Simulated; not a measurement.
# Angle-resolved view of the (001) face of hcp Lu (6-atom slab), part 3 of 3

How far below the vacuum do the levels of the (001) face of hcp Lu (6-atom slab) lie, and where along the normal do they sit?

DFT, PBE, plane-wave PAW, default files, scalar-relativistic (the session's first sound run).

So far, work function, upper face (eV): step 3 (relaxing the atoms, PBE) 3.38; step 4 (bands by layer, PBE) 3.38; step 5 (with spin–orbit coupling, PBE spin-orbit) 3.39.

## 6. Before relaxation

This step: DFT, PBE, plane-wave PAW, default files, scalar-relativistic.

The unrelaxed cell shows how much of the result comes from relaxation.

Input file input.yaml:

```yaml
crystal:
  lattice:
    - [3.5031, 0.0, 0.0]
    - [-1.75155, 3.033773592, 0.0]
    - [0.0, 0.0, 26.87725]
  atoms:
    - { symbol: Lu, position: [0.333333333, 0.666666667, 0.758159782] }
    - { symbol: Lu, position: [0.666666667, 0.333333333, 0.654895869] }
    - { symbol: Lu, position: [0.333333333, 0.666666667, 0.551631956] }
    - { symbol: Lu, position: [0.666666667, 0.333333333, 0.448368044] }
    - { symbol: Lu, position: [0.333333333, 0.666666667, 0.345104131] }
    - { symbol: Lu, position: [0.666666667, 0.333333333, 0.241840218] }
kpoints:
  mp_grid: { grid: [12, 12, 1] }
scf:
  occupations: { method: fermi_dirac, width: 0.05 }
  n_extra_bands: 11
hamiltonian:
  xc: pbe
  pseudopotentials: { kind: paw }
output:
  forces: true
  write_potential: true
  volumetric_format: []
  dos:
    projected: true
    de: 0.05
    e_range: [-30, 12]
    method: { smearing: { sigma: 0.15, scheme: gaussian } }
  eigenstates:
    kpoints:
      - [0.33333333, 0.33333333, 0.0]
      - [0.31666667, 0.31666667, 0.0]
      - [0.3, 0.3, 0.0]
      - [0.28333333, 0.28333333, 0.0]
      - [0.26666667, 0.26666667, 0.0]
      - [0.25, 0.25, 0.0]
      # [... 40 more points ...]
      - [0.36666667, 0.26666667, 0.0]
      - [0.35, 0.3, 0.0]
    e_range: [-8.0, 4.0]
    unfold:
      supercell_matrix: [[1, 0, 0], [0, 1, 0], [0, 0, 1]]
      layers:
        axis: 3
        edges: [0.093015, 0.293472, 0.448368, 0.551632, 0.706528, 0.906985]
```

Launch:

```console
$ dft run input.yaml --threads 4 --pin off --max-ram 14336MiB --backend cpu --events-out ev --progress --plain --runs-dir out
```

It took 26 s on 4 threads of Arm Neoverse V1, shared host; peak memory 1.2 GiB.

This step gave:

```
free energy                                    : -88393.0533 eV
energy at zero smearing                        : -88392.9969 eV
smearing term TS                               : 0.1128 eV
Fermi energy                                   : 7.226 eV
share of occupied states in no projected shell : 0.0032 of the occupied states in the window
DOS at the Fermi level                         : 13.35 states/eV/cell
work function, upper face                      : 3.433 eV
work function, lower face                      : 3.433 eV
```

A(k,E), total over k along the path and E. Zero: Fermi level.

Ten even steps from '0' (0.3 eV⁻¹) to '9' (42.2 eV⁻¹), each cell a mean:
```
000011111111111101111000000000
001111001100000110001111111100
111000001000000001000000001111
111000110000000000111000001111
111111110000000001111110011111
211110000000000000000001111112
110000000000000000000000000111
000000000000000000000000001100
000000000000000000000000011000
000000000000000000000001000000
000000000000000000000000000000
000000000000000000000000000000
000000000000000000000000000000
000000000000000000000000000000
111112222222222222222222221111
999999999999999999999999999999
555555555666666655555555555555
222222222222222222222222222222
000000000000000000000000000000
000000000000000000000000000000
000000000000000000000000000000
000000000000000000000000000000
```
Columns: k along the path (Å⁻¹) from 0 to 2.83; rows upwards: E (eV) from -7.7 to 1.92.

Peaks of A(k,E) at the labelled points: for each region the eleven nearest the zero at most, each over 6 % of that point's highest, and the highest may be left out; weight and spread sum the levels within three half widths or 0.3 eV, so near peaks share levels. Peaks of the spectral function:

```csv
point,weight on,E (eV),A (1/eV),weight near the peak,rms spread of levels (eV)
K,total,-5.48,32.94,14,0.017
K,total,-4.88,56.28,28,0.046
K,total,-0.6,12.76,11,0.215
K,total,0.36,6.732,6,0.191
K,total,0.6,7.552,6,0.191
K,total,1.1,5.758,4,0.161
K,top,-5.48,14.67,6.994,0.017
K,top,-0.64,1.7,1.334,0.227
K,top,-0.26,1.107,0.886,0.173
K,top,0.58,2.711,1.91,0.167
K,top,1.1,1.267,0.832,0.161
K,middle,-4.92,14.54,7,0.023
K,middle,-0.54,2.537,2.066,0.189
K,middle,0.8,1.034,0.758,0.162
K,middle,1.1,1.022,0.756,0.161
Γ,total,-5.48,34.79,16,0.093
Γ,total,-4.88,57.38,29,0.053
Γ,total,0.08,4.772,2,0.001
Γ,top,-5.48,14.84,7.276,0.046
Γ,top,0.08,1.947,0.883,0.001
Γ,middle,-5.82,1.002,0.294,0.096
Γ,middle,-4.92,14.52,7.232,0.038
M,total,-5.48,32.74,14,0.02
M,total,-4.88,56.02,28,0.048
M,total,-2.24,5.576,4,0.177
M,total,-1.6,4.368,3,0.173
M,total,-0.1,5.972,4,0.15
M,total,0.52,5.032,2,0.003
M,total,1.34,5.92,4,0.183
M,total,1.76,4.035,5,0.318
M,top,-5.48,14.57,6.994,0.02
M,top,-1.84,1.006,0.961,0.247
M,top,0.52,2.051,0.923,0.003
M,top,1.32,1.075,0.574,0.176
M,middle,-4.92,14.45,7,0.026
M,middle,-2.28,1.153,0.682,0.172
M,middle,-0.1,1.379,0.73,0.1
M,middle,1.46,1.207,0.715,0.136
```

The DOS has structure finer than the step of the table below, so its rows give means over 1 eV, whole bins alone (the curve runs from -29.5 to 1.73 eV). Peaks (eV: height): total -26.8: 55.3, -5.5: 101, -4.9: 186; Lu 4f -5.5: 100, -4.9: 185; Lu 5d 0.0: 11.5, 1.3: 10.5; Lu 6s -4.4: 1.10, -3.7: 1.37, -3.1: 1.78, -2.4: 1.77; Lu 6p* 0.0: 1.25, 0.4: 1.22, 1.2: 1.04.

* holds the states left over by the projection beside any projected weight of its own. Table of DOS by E, zero at the Fermi level; means over each step; values in states/eV/cell:

```csv
E (eV),total,Lu 4f,Lu 5d,Lu 6s,Lu 6p*,Lu 5p
-28,3.14,0,0.0275,0.0103,0,3.10
-27,31.8,8.9e-4,0.263,0.0883,0,31.4
-26,1.11,0,0.00431,9.4e-4,0,1.10
-25,0,0,0,0,0,0
-24,0,0,0,0,0,0
-23,0,0,0,0,0,0
-22,0,0,0,0,0,0
-21,0,0,0,0,0,0
-20,0,0,0,0,0,0
-19,0,0,0,0,0,0
-18,0,0,0,0,0,0
-17,0,0,0,0,0,0
-16,0,0,0,0,0,0
-15,0,0,0,0,0,0
-14,0,0,0,0,0,0
-13,0,0,0,0,0,0
-12,0,0,0,0,0,0
-11,0,0,0,0,0,0
-10,0,0,0,0,0,0
-9,0,0,0,0,0,0
-8,0,0,0,0,0,0
-7,0,0,0,0,0,0
-6,12.2,12.1,0.00692,0.110,0.00160,0
-5,72.5,71.7,0.105,0.708,0.0186,0
-4,1.52,0.126,0.272,1.09,0.0332,0
-3,2.15,0.00407,0.859,1.22,0.0629,0
-2,4.04,0.00712,2.68,1.24,0.115,0
-1,4.30,0.00706,3.69,0.476,0.132,0
0,10.9,0.0151,9.44,0.585,0.873,0
1,7.65,0.0119,6.69,0.302,0.648,0
```

Maxima picked by a test of local sharpness, so broad peaks and shoulders can be missing; peaks within 0.45 eV of a curve's cut are left out. Valence peaks, by row:

```csv
photon energy (eV),binding energy (eV),height (% of the maximum within 13 eV),main shell,its share (%)
21.2,5.45,18.93,Lu 4f,96.54
21.2,4.9,30.9,Lu 4f,94.25
21.2,1.45,37.03,Lu 5d,99.53
21.2,1.1,37,Lu 5d,99.6
21.2,0.2,100,Lu 5d,99.6
40.8,27.15,165.4,Lu 5p,99.41
40.8,5.45,97.97,Lu 4f,99.42
40.8,4.9,100,Lu 4f,98.82
40.8,1.45,23.33,Lu 5d,98.08
40.8,1.1,23.03,Lu 5d,98.37
40.8,0.2,63.38,Lu 5d,99.33
100,5.45,84.76,Lu 4f,99.98
100,4.9,100,Lu 4f,99.97
1487,26.85,6.266,Lu 5p,99.58
1487,5.45,56.26,Lu 4f,99.96
1487,4.9,100,Lu 4f,99.96
5950,26.85,81.72,Lu 5p,99.84
5950,5.45,54.72,Lu 4f,99.51
5950,4.9,100,Lu 4f,99.54
5950,0.2,6.081,Lu 5d,92.64
```

From the Fermi level. Planar mean, electrostatic potential against z:

```csv
z (Å),"planar mean, electrostatic potential (eV)"
0.0,3.43
0.5,3.43
1.0,3.43
1.5,3.43
2.0,3.43
2.5,3.42
3.0,3.40
3.5,3.33
4.0,3.14
4.5,2.64
5.0,1.32
5.5,-1.97
6.0,-10.8
6.5,-16.9
7.0,-10.3
7.5,-1.18
8.0,0.513
8.5,-4.21
9.0,-14.1
9.5,-14.9
10.0,-5.28
10.5,0.237
11.0,-0.764
11.5,-8.99
12.0,-16.4
12.5,-11.1
13.0,-1.73
13.5,0.445
14.0,-3.53
14.5,-13.5
15.0,-15.5
15.5,-6.37
16.0,0.0428
16.5,-0.386
17.0,-7.84
17.5,-16.1
18.0,-12.0
18.5,-2.22
19.0,0.646
19.5,-2.77
20.0,-12.9
20.5,-16.6
21.0,-8.27
21.5,-0.800
22.0,1.77
22.5,2.81
23.0,3.21
23.5,3.35
24.0,3.40
24.5,3.42
25.0,3.43
25.5,3.43
26.0,3.43
26.5,3.43
```

Spectra as before, but with a recipe of its own (widths, and in some runs the light), which changes peak heights and what is resolved: Gaussian 0.15 eV, Lorentzian 0.05 eV plus 0.03 times the binding energy, linear light, analyser at 54.7°, emission 0° from the normal, Fermi edge at 300 K; some photon energies differ too.

Levels are drawn here with a half width of 0.15 eV, so heights of A(k,E) don't compare between steps with other widths.

The two runs compared:

```csv
quantity,this run,base run,difference
"work function, upper face (eV)",3.4329,3.3786,0.0543
"work function, lower face (eV)",3.4329,3.3786,0.0543
DOS at the Fermi level (states/eV/cell),13.354,13.268,0.0862
```

The two runs differ clearly in the work function, upper face: 3.43 eV against 3.38 eV.

## 7. Results

| Item | Value |
| --- | --- |
| work function | 3.38 eV |
| Lu 5d centre of the filled part above −10 eV, from the plotted curve, layer 1 | -1.15 eV |
| Lu 5d centre of the filled part above −10 eV, from the plotted curve, layer 3 | -1.27 eV |

The Fermi level of the (001) face of hcp Lu (6-atom slab) lies 3.38 eV below the vacuum. Only the strongest levels a point were stored, too few to count surface states. At 21.2 eV the valence spectrum has its highest listed peaks within 10.8 eV at 0.2 eV (Lu 5d), 4.8 eV (Lu 4f) and 5.3 eV (Lu 4f). At 1486.7 eV the valence spectrum has its highest listed peak within 13 eV at 4.8 eV (Lu 4f). The shell named is the one with most of the intensity, cross sections included, not always the one with most states there. With spin-orbit coupling on, the work function stays within 0.02 eV. With the starting positions, the work function moves from 3.38 to 3.43 eV. Semilocal functionals put filled localised shells such as Lu 4f too near the top of the filled states. Small or evenly spaced maxima in the DOS and spectra can be ripples of the k-mesh or the slab's few quantum-well levels. The slab's own atoms span 13.6 Å, so bulk bands appear as a few quantum-well levels, and states of the two faces can mix.

[Logs are printed without paths, hosts, clocks, repeated set-up lines and the standing remarks that a program may print on its own settings, such as how far it seeks lower states.]

[Hosts, paths, dates, database ids (printed as entryN), source tags and the programs' standing remarks are cut or masked in the printed files.]

[Maps of the electrostatic potential energy from the program leave out the sawtooth potential of an applied field or a dipole correction, so their vacuum need not be flat; work functions include it.]
